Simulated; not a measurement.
# Optical response of GaS, part 2 of 2

Aim: the dielectric function of GaS, and the optical constants that follow from it.

DFT, PBE, plane-wave PAW, default files, scalar-relativistic, independent-particle optical response without local fields.

So far, electronic dielectric constant ε∞, mean over x, y and z (by symmetry where fewer were run): step 3 (spectrum) 7.06.

### 4. Static response with local fields

Perturbation theory gives the static response with local fields and the functional's kernel, and it needs no empty bands.

This step: DFT, PBE, plane-wave PAW, default files, scalar-relativistic, static field response by perturbation theory with local fields.

File input.yaml:

```yaml
crystal:
  lattice:
    - [1.8018243468, 1.0402837716, 7.9893054913]
    - [-1.8018243468, 1.0402837716, 7.9893054913]
    - [0.0, -2.0805675433, 7.9893054913]
  atoms:
    - { symbol: Ga, position: [0.05082419, 0.05082419, 0.05082419] }
    - { symbol: Ga, position: [0.94917581, 0.94917581, 0.94917581] }
    - { symbol: S, position: [0.76194813, 0.76194813, 0.76194813] }
    - { symbol: S, position: [0.23805187, 0.23805187, 0.23805187] }
kpoints:
  mp_grid: { grid: [7, 7, 7] }
scf:
  occupations: { method: fixed }
hamiltonian:
  xc: pbe
  pseudopotentials: { kind: paw }
dielectric: {}
```

Command:

```
dft run input.yaml --threads 2 --pin off --max-ram 5120MiB --backend cpu --events-out ev --progress --plain --runs-dir out
```

Numbers of over 12 decimals in the logs are rounded to 6 here.

The program printed:

```text
[...]
Crystal: 4 atoms, lattice volume = 89.851 Å³
Basis set: ecut = 420 eV, 1713 PW (Γ), exchange–correlation on 120×120×120 points (8 copies of the dense FFT grid, shifted against one another)
Bands: 23, of which v1, the nominal top of the filled ones, is band 19 counted from 1 (18 counted from 0)
Symmetry: 12 space group operations
k-points: 100 of 343 (irreducible under 2 space group operations, time reversal used)
[...]
SCF iter   1: F=—  HF=-9372.745900 eV  |F-HF|=—  |Δ(HF+E_count)|=         —  Δρ=1.36e-3  dr2=2.04e-3  ethr=1.77e-3  ⟨swp⟩=5.0  Hψ=8967  notcnv=0  defer=200
[...]
SCF iter   9: F=-9372.745434 eV  HF=-9372.745434 eV  |F-HF|=1.82e-11  |Δ(HF+E_count)|=  1.67e-10  Δρ=9.20e-8  dr2=1.27e-11  ethr=1.00e-12  ⟨swp⟩=3.9  Hψ=6795  notcnv=0
SCF 1 converged in 9 iterations: F = -9372.745434 eV  dr2 = 1.27e-11
[...]
DFPT response loops at Γ: preconditioner auto → Resta (q_TF=auto, 2.364 Å⁻¹)  ε∞=5.8 (no band partly filled); β = 1.00, the filter's whole step (`scf.mixing.beta` (0.50) is not read by the response loops at its default; to damp them type it under 1.00, their step now; it binds the ground state too); Broyden in place of MSR1
── the response to a field inside a basis, on 10×10×10 k-points: an SCF that follows is theirs, and a resumed run solves both again ──
Bands: 20, of which v1, the nominal top of the filled ones, is band 19 counted from 1 (18 counted from 0)
k-points: 110 of 1000
[...]
Eigensolver: Dense (110 Hₖ)
SCF iter   1: F=—  HF=-9372.738774 eV  |F-HF|=—  |Δ(HF+E_count)|=         —  Δρ=2.14e-4  dr2=1.79e-5  ethr=1.00e-1
[...]
SCF iter   4: F=-9372.738776 eV  HF=-9372.738776 eV  |F-HF|=5.02e-8  |Δ(HF+E_count)|=   1.55e-6  Δρ=7.03e-6  dr2=3.04e-8  ethr=1.04e-9
SCF 1 converged in 4 iterations: F = -9372.738776 eV  dr2 = 3.04e-8
[...]
SCF converged after 9 iterations
Free energy (F): -9372.745434 eV
[...]
Internal energy: -9372.745434 eV  (E = F + TS)
E sigma→0 (E₀):  -9372.745434 eV
Fermi energy:    5.704423 eV
[...]
--- Band table (eV; the first three rows and the last of 100) ---
  k-point 0: bands = [... 15 lower, 4.2829, 4.3013, 4.3013, 4.6405, 7.9433, 8.8463, 10.4374, 10.4374]
  k-point 1: bands = [... 15 lower, 3.4387, 3.9735, 4.0391, 4.9268, 8.6318, 9.4759, 9.8602, 10.8044]
  k-point 2: bands = [... 15 lower, 3.1743, 3.4119, 3.5253, 4.9166, 8.1920, 8.8569, 9.3947, 11.2165]
  k-point 99: bands = [... 15 lower, 3.1933, 3.9172, 4.0986, 5.6672, 8.3707, 9.3995, 10.0223, 10.8242]
--- Dielectric response (ions clamped): 3 representative field directions + reference, inside a basis on a mesh of 1000 k-points (Σ response iterations 21) ---
  ε∞ (high-frequency dielectric tensor):
        6.620049     0.000000     0.000000
        0.000000     6.620049     0.000000
        0.000000     0.000000     4.710050
  Born effective charges Z* (e; rows j = field, columns β = displacement):
    site 0:
         2.31911    0.00000    0.00000
         0.00000    2.31911    0.00000
         0.00000    0.00000    0.85630
    site 1:
         2.31911    0.00000    0.00000
         0.00000    2.31911    0.00000
         0.00000    0.00000    0.85630
    site 2:
        -2.31911   -0.00000   -0.00000
        -0.00000   -2.31911   -0.00000
        -0.00000   -0.00000   -0.85630
    site 3:
        -2.31911   -0.00000   -0.00000
        -0.00000   -2.31911   -0.00000
        -0.00000   -0.00000   -0.85630
  Z* charge neutrality: 6.483e-3 e pre-enforcement
  solved inside a basis spanned on kpoints, on 10×10×10 k-points, its susceptibility summed on 12×12×12: ε∞ is read to err by 2.7e-2, Z* by 1.8e-2 e (field_mesh: kpoints solves on kpoints); Z* is corrected for what the basis lacks
```

The job ended after 5.9 min (2 threads of Arm Neoverse N1, shared host; peak memory 1.3 GiB).

Read-outs, printed or worked out from the files:

```
electronic dielectric constant ε∞, mean over x, y and z (by symmetry where fewer were run) : 5.983
```

ε∞ with local fields:

```
6.62 0.00 0.00
0.00 6.62 0.00
0.00 0.00 4.71
```

Diagonal elements. Born, by row:

```tsv
atom	Z*xx (e)	Z*yy (e)	Z*zz (e)
Ga1	2.319	2.319	0.856
Ga2	2.319	2.319	0.856
S3	-2.319	-2.319	-0.856
S4	-2.319	-2.319	-0.856
```

The principal values of the ε∞ with local fields are 4.71, 6.62 and 6.62.

### 5. Outcome

```yaml
gap_on_the_path: 1.68 eV
least_direct_gap_on_the_path: 1.68 eV
electronic_dielectric_constant_eps_infinity_mean_over_x_y_and_z_by_symmetry_where_fewer_were_run_independent_particles: 7.06
absorption_onset_first_axis_alpha_over_1e4_cm_minus1_or_the_direct_gap_if_that_lies_higher: 2.76 eV
main_peak_of_im_epsilon_first_axis: 5.07 eV
centre_of_weight_of_the_strongest_loss_peak_in_the_window_first_axis: 16.9 eV
photocurrent_from_vertical_transitions_in_a_film_500_nm_thick_on_a_perfect_mirror_two_passes_am1p5g_no_front_reflection_all_carriers_collected: 4.87 mA/cm²
electronic_dielectric_constant_eps_infinity_mean_over_x_y_and_z_by_symmetry_where_fewer_were_run_static_response_with_local_fields: 5.98
```

In words: At this level (PBE, independent particles) GaS has a mean ε∞ = 7.06 (5.98 with local fields) and n = 2.70 at 1550 nm (E ∥ x); absorption sets in near 2.8 eV, and Im ε peaks at 5.1 eV (E ∥ x). The gap on the path is direct, 1.68 eV. The absorption coefficient passes 10⁴ cm⁻¹ only at 2.76 eV, 1.08 eV above the least direct gap: the lowest transitions are weak or forbidden for this polarisation, or few states take part. The strongest loss structure up to 30 eV has its centre of weight at 16.9 eV; a free-electron gas of the 20.7 electrons in the f-sum would put its plasmon at 17.8 eV. Distinct maxima of Im ε, read by a parabola through the highest points, lie at 5.07 eV (17) and 5.98 eV (16) for E ∥ x or y. The f-sum over the summed bands holds 20.7 of the cell's 38 electrons outside the frozen cores, 24 of which lie in bands more than 12 eV below the Fermi level, whose transitions come at higher energies. Up to 30 eV the strength has a mean oscillator energy of 6.6 eV, well above the main peak, so higher transitions carry much of it. Through 1 µm of it, D65 light comes out yellow (x = 0.376, y = 0.421; 37 % transmitted). A larger true gap would move the edge to shorter wavelengths and change the colour. With local fields and the functional's kernel the static response is 5.98 against 7.06 for independent particles (-15 %). In the base spectrum excitons and phonon-assisted transitions are missing, and so are local fields; PBE gaps are as a rule too small, which pulls the onset down and ε∞ up. In the base run ε includes the program's bounded estimate of what the bands above those summed add.

[Logs are printed without paths, hosts, clocks, repeated set-up lines and the standing remarks that a program may print on its own settings, such as how far it seeks lower states.]

[Hosts, paths, dates, database ids (printed as entryN), source tags and the programs' standing remarks are cut or masked in the printed files.]
